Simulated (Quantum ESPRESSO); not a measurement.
# Band extrema and thermoelectric coefficients of CdF2, part 5 of 7

How do electrons and holes move in CdF2? Find the band edges, their curvature and the transport coefficients against doping.

Quantum ESPRESSO 7.5; DFT LDA, scalar-relativistic, plane waves, GBRV ultrasoft pseudopotentials.

So far, gap on the ground-state mesh (eV): step 2 (a first look on a coarse mesh) 2.78; step 3 (relaxing cell and atoms, occupations fixed, SCF threshold …) 2.93. The relaxed cell has a = 5.307 Å (conventional setting).

### Step 7. Search between mesh points

An extremum need not lie on a mesh point. Small steps around each candidate give slope and curvature, and a Newton step moves towards the true extremum.

File bands.in:

```
&control
  verbosity = 'high'
   calculation = 'bands'
   prefix = 'x'
   outdir = './tmp'
   pseudo_dir = './pseudo'
/
&system
  nbnd = 22
   ibrav = 0
   nat = 3
   ntyp = 2
   ecutwfc = 45.0
   ecutrho = 270.0
   occupations = 'fixed'
/
&electrons
  diago_full_acc = .true.
  diago_thr_init = 1.0d-9
   conv_thr = 1.0d-12
   mixing_beta = 0.7
   electron_maxstep = 100
/
ATOMIC_SPECIES
 Cd    112.4140  Cd.upf
 F      18.9984  F.upf
CELL_PARAMETERS angstrom
     0.000000000    2.653749197    2.653749197
     2.653749197    0.000000000    2.653749197
     2.653749197    2.653749197    0.000000000
ATOMIC_POSITIONS crystal
 Cd     0.000000000   0.000000000   0.000000000
 F      0.250000000   0.250000000   0.250000000
 F      0.750000000   0.750000000   0.750000000
K_POINTS crystal
 19
   0.222222222 -0.500000000 -0.277777778 1
   0.222222222 -0.475943739 -0.253721517 1
   0.246278483 -0.500000000 -0.253721517 1
   0.246278483 -0.475943739 -0.277777778 1
   0.239232568 -0.482989655 -0.243757087 1
   0.205211877 -0.482989655 -0.277777778 1
   0.239232568 -0.465979309 -0.260767432 1
   0.205211877 -0.500000000 -0.260767432 1
   0.256242913 -0.482989655 -0.260767432 1
   0.222222222 -0.517010345 -0.260767432 1
   0.222222222 -0.524056261 -0.301834039 1
   0.198165961 -0.500000000 -0.301834039 1
   0.198165961 -0.524056261 -0.277777778 1
   0.205211877 -0.517010345 -0.311798469 1
   0.239232568 -0.517010345 -0.277777778 1
   0.205211877 -0.534020691 -0.294788123 1
   0.239232568 -0.500000000 -0.294788123 1
   0.188201531 -0.517010345 -0.294788123 1
   0.222222222 -0.482989655 -0.294788123 1
```

The run is started by

```bash
$ OMP_NUM_THREADS=1 mpirun -n 4 pw.x -nk 4 -in bands.in > bands.out
```

The program printed:

```text
[banner, memory and clock lines left out]
Program PWSCF v.7.5

     Atomic positions and unit cell read from directory:
     ./tmp/x.save/

     Message from routine setup:
     using ibrav=0 with symmetry is DISCOURAGED, use correct ibrav instead

     G-vector sticks info

     bravais-lattice index     =            0
     lattice parameter (alat)  =       7.0921  a.u.
     unit-cell volume          =     252.2355 (a.u.)^3
     number of atoms/cell      =            3
     number of atomic types    =            2
     number of electrons       =        26.00
     number of Kohn-Sham states=           22
     kinetic-energy cutoff     =      45.0000  Ry
     charge density cutoff     =     270.0000  Ry
     Exchange-correlation=  SLA  PZ   NOGX NOGC
                           (   1   1   0   0   0   0   0)

     celldm(1)=   7.092082  celldm(2)=   0.000000  celldm(3)=   0.000000
     celldm(4)=   0.000000  celldm(5)=   0.000000  celldm(6)=   0.000000

     crystal axes: (cart. coord. in units of alat)
               a(1) = (   0.000000   0.707107   0.707107 )
               a(2) = (   0.707107   0.000000   0.707107 )
               a(3) = (   0.707107   0.707107   0.000000 )

     reciprocal axes: (cart. coord. in units 2 pi/alat)
               b(1) = ( -0.707107  0.707107  0.707107 )
               b(2) = (  0.707107 -0.707107  0.707107 )
               b(3) = (  0.707107  0.707107 -0.707107 )

     PseudoPot. # 1 for Cd read from file:
     ./pseudo/Cd.upf
     Pseudo is Ultrasoft + core correction, Zval = 12.0
     Using radial grid of  889 points,  6 beta functions with:
                l(1) =   0
                l(2) =   0
                l(3) =   1
                l(4) =   1
                l(5) =   2
                l(6) =   2
     Q(r) pseudized with  6 coefficients,  rinner =    1.000   1.000   1.000
                                                       1.000   1.000

     PseudoPot. # 2 for F  read from file:
     ./pseudo/F.upf
     Pseudo is Ultrasoft, Zval =  7.0
     Using radial grid of  799 points,  4 beta functions with:
                l(1) =   0
                l(2) =   0
                l(3) =   1
                l(4) =   1
     Q(r) pseudized with  8 coefficients,  rinner =    0.950   0.950   0.950

     atomic species   valence    mass     pseudopotential
     Cd               12.00   112.41400     Cd( 1.00)
     F                 7.00    18.99840     F ( 1.00)

     48 Sym. Ops., with inversion, found

   Cartesian axes

     site n.     atom                  positions (alat units)
         1        Cd     tau(   1) = (   0.0000000   0.0000000   0.0000000  )
         2        F      tau(   2) = (   0.3535534   0.3535534   0.3535534  )
         3        F      tau(   3) = (   1.0606602   1.0606602   1.0606602  )

   Crystallographic axes

     site n.     atom                  positions (cryst. coord.)
         1        Cd     tau(   1) = (  0.0000000  0.0000000  0.0000000  )
         2        F      tau(   2) = (  0.2500000  0.2500000  0.2500000  )
         3        F      tau(   3) = (  0.7500000  0.7500000  0.7500000  )

     number of k points=    19
                       cart. coord. in units 2pi/alat
        k(    1) = (  -0.7071068   0.3142697  -0.0000000), wk =   0.1052632
        k(    2) = (  -0.6730861   0.3142697  -0.0000000), wk =   0.1052632
        k(    3) = (  -0.7071068   0.3482904  -0.0000000), wk =   0.1052632
        k(    4) = (  -0.7071068   0.3142697   0.0340207), wk =   0.1052632
        k(    5) = (  -0.6830505   0.3383259   0.0000000), wk =   0.1052632
        k(    6) = (  -0.6830505   0.2902134  -0.0000000), wk =   0.1052632
        [...]

                       cryst. coord.
        k(    1) = (   0.2222222  -0.5000000  -0.2777778), wk =   0.1052632
        k(    2) = (   0.2222222  -0.4759437  -0.2537215), wk =   0.1052632
        k(    3) = (   0.2462785  -0.5000000  -0.2537215), wk =   0.1052632
        k(    4) = (   0.2462785  -0.4759437  -0.2777778), wk =   0.1052632
        k(    5) = (   0.2392326  -0.4829897  -0.2437571), wk =   0.1052632
        k(    6) = (   0.2052119  -0.4829897  -0.2777778), wk =   0.1052632
        [...]

     Dense  grid:    18883 G-vectors     FFT dimensions: (  40,  40,  40)

     Smooth grid:    10177 G-vectors     FFT dimensions: (  32,  32,  32)

     Dynamical RAM for                 wfc:       0.43 MB

     Dynamical RAM for     wfc (w. buffer):       0.43 MB

     Dynamical RAM for           str. fact:       0.58 MB

     Dynamical RAM for           local pot:       0.00 MB

     Dynamical RAM for          nlocal pot:       0.67 MB

     Dynamical RAM for                qrad:       2.64 MB

     Dynamical RAM for          rho,v,vnew:       2.33 MB

     Dynamical RAM for           G-vectors:       1.16 MB

     Dynamical RAM for          h,s,v(r/c):       0.09 MB

     Dynamical RAM for          <psi|beta>:       0.01 MB

     Dynamical RAM for                 psi:       0.86 MB

     Dynamical RAM for                hpsi:       0.86 MB

     Dynamical RAM for                spsi:       0.86 MB

     Dynamical RAM for      wfcinit/wfcrot:       0.87 MB

     Dynamical RAM for           addusdens:      13.76 MB

     The potential is recalculated from file :
     ./tmp/x.save/charge-density

     negative rho (up, down):  2.076E-02 0.000E+00
     Starting wfcs are   17 randomized atomic wfcs +    5 random wfcs

     Band Structure Calculation
     Davidson diagonalization with overlap

     Computing kpt #:     1  of     5 on this pool

     Computing kpt #:     2  of     5 on this pool

     Computing kpt #:     3  of     5 on this pool

     Computing kpt #:     4  of     5 on this pool

     Computing kpt #:     5  of     5 on this pool

     ethr =  1.00E-09,  avg # of iterations = 39.0

     End of band structure calculation

          k =-0.7071 0.3143-0.0000 (  1278 PWs)   bands (ev):

   -15.0775 -15.0220  -0.2334   0.2100   0.3787   0.4929   0.5725   1.3684
     2.2843   3.0715   3.5828   4.2450   4.9905  13.1392  16.1809  16.2897
    17.0484  21.1720  24.3341  26.0249  26.1677  29.7712

          k =-0.6731 0.3143-0.0000 (  1276 PWs)   bands (ev):

   -15.0804 -15.0199  -0.2323   0.2049   0.3546   0.5051   0.5919   1.3676
     2.2922   3.0653   3.5814   4.2510   4.9855  13.1202  15.9347  16.5728
    17.0568  21.1626  24.3128  26.0409  26.1987  29.7682

          k =-0.7071 0.3483-0.0000 (  1256 PWs)   bands (ev):

   -15.0536 -15.0461  -0.1968   0.1675   0.3789   0.5243   0.5349   1.3660
     2.2917   3.2921   3.3608   4.2423   4.9930  13.1416  16.1717  16.6124
    16.7144  21.2699  24.2005  26.1101  26.1292  30.1162

          k =-0.7071 0.3143 0.0340 (  1275 PWs)   bands (ev):

   -15.0756 -15.0246  -0.2358   0.2168   0.3527   0.5168   0.5744   1.3681
     2.2901   3.0727   3.5690   4.2554   4.9842  13.1275  16.0970  16.3028
    17.1623  21.1535  24.3231  26.0521  26.1823  29.6777

     [... levels at further points cut ...]
          k =-0.7071 0.2902 0.0241 (  1276 PWs)   bands (ev):

   -15.0930 -15.0064  -0.2807   0.2693   0.3638   0.4871   0.6022   1.3728
     2.2747   2.9195   3.7294   4.2558   4.9831  13.1305  16.0768  16.1614
    17.3354  21.0195  24.5292  25.9568  26.1822  29.4948

     XML data file, pseudopotentials, collected wavefunctions
```

It took 2.5 s on 4 MPI ranks of Arm Neoverse V1, shared host; peak memory 0.08 GiB; 9.7 s of CPU time.

### Step 8. Locating the extrema

File bands.in:

```
&control
  verbosity = 'high'
   calculation = 'bands'
   prefix = 'x'
   outdir = './tmp'
   pseudo_dir = './pseudo'
/
&system
  nbnd = 22
   ibrav = 0
   nat = 3
   ntyp = 2
   ecutwfc = 45.0
   ecutrho = 270.0
   occupations = 'fixed'
/
&electrons
  diago_full_acc = .true.
  diago_thr_init = 1.0d-9
   conv_thr = 1.0d-12
   mixing_beta = 0.7
   electron_maxstep = 100
/
ATOMIC_SPECIES
 Cd    112.4140  Cd.upf
 F      18.9984  F.upf
CELL_PARAMETERS angstrom
     0.000000000    2.653749197    2.653749197
     2.653749197    0.000000000    2.653749197
     2.653749197    2.653749197    0.000000000
ATOMIC_POSITIONS crystal
 Cd     0.000000000   0.000000000   0.000000000
 F      0.250000000   0.250000000   0.250000000
 F      0.750000000   0.750000000   0.750000000
K_POINTS crystal
 19
   0.250694387 -0.500000000 -0.249305613 1
   0.250694387 -0.491981246 -0.241286860 1
   0.258713140 -0.500000000 -0.241286860 1
   0.258713140 -0.491981246 -0.249305613 1
   0.256364502 -0.494329885 -0.237965383 1
   0.245024271 -0.494329885 -0.249305613 1
   0.256364502 -0.488659770 -0.243635498 1
   0.245024271 -0.500000000 -0.243635498 1
   0.262034617 -0.494329885 -0.243635498 1
   0.250694387 -0.505670115 -0.243635498 1
   0.250694387 -0.508018754 -0.257324367 1
   0.242675633 -0.500000000 -0.257324367 1
   0.242675633 -0.508018754 -0.249305613 1
   0.245024271 -0.505670115 -0.260645844 1
   0.256364502 -0.505670115 -0.249305613 1
   0.245024271 -0.511340230 -0.254975729 1
   0.256364502 -0.500000000 -0.254975729 1
   0.239354156 -0.505670115 -0.254975729 1
   0.250694387 -0.494329885 -0.254975729 1
```

The program printed:

```text
[banner, memory and clock lines left out]
Program PWSCF v.7.5

     Atomic positions and unit cell read from directory:
     ./tmp/x.save/

     Message from routine setup:
     using ibrav=0 with symmetry is DISCOURAGED, use correct ibrav instead

     G-vector sticks info

     bravais-lattice index     =            0
     lattice parameter (alat)  =       7.0921  a.u.
     unit-cell volume          =     252.2355 (a.u.)^3
     number of atoms/cell      =            3
     number of atomic types    =            2
     number of electrons       =        26.00
[...]
k =-0.7071 0.3659-0.0000 (  1256 PWs)   bands (ev):

[...]
16.7832  21.2615  24.2118  26.0954  26.1400  30.0430

          k =-0.7071 0.3545 0.0113 (  1256 PWs)   bands (ev):

[...]
16.6773  21.2702  24.1963  26.1200  26.1250  30.1602

     [... levels at further points cut ...]
          k =-0.7071 0.3465 0.0080 (  1256 PWs)   bands (ev):

   -15.0548 -15.0450  -0.1975   0.1684   0.3773   0.5240   0.5370   1.3659
     2.2919   3.2805   3.3718   4.2428   4.9927  13.1407  16.1632  16.5959
    16.7421  21.2676  24.2017  26.1081  26.1329  30.0920

     XML data file, pseudopotentials, collected wavefunctions
```

It took 2.4 s on 4 MPI ranks; peak memory 0.08 GiB; 9.4 s of CPU time.

(Part 5 of 7 ends here.)

[Launcher and loader lines and one remark on files are left out of these logs.]

[Logs are printed without paths, hosts, clocks, repeated set-up lines and the standing remarks that a program may print on its own settings, such as how far it seeks lower states.]

[Hosts, paths, dates, database ids (printed as entryN), source tags and the programs' standing remarks are cut or masked in the printed files.]
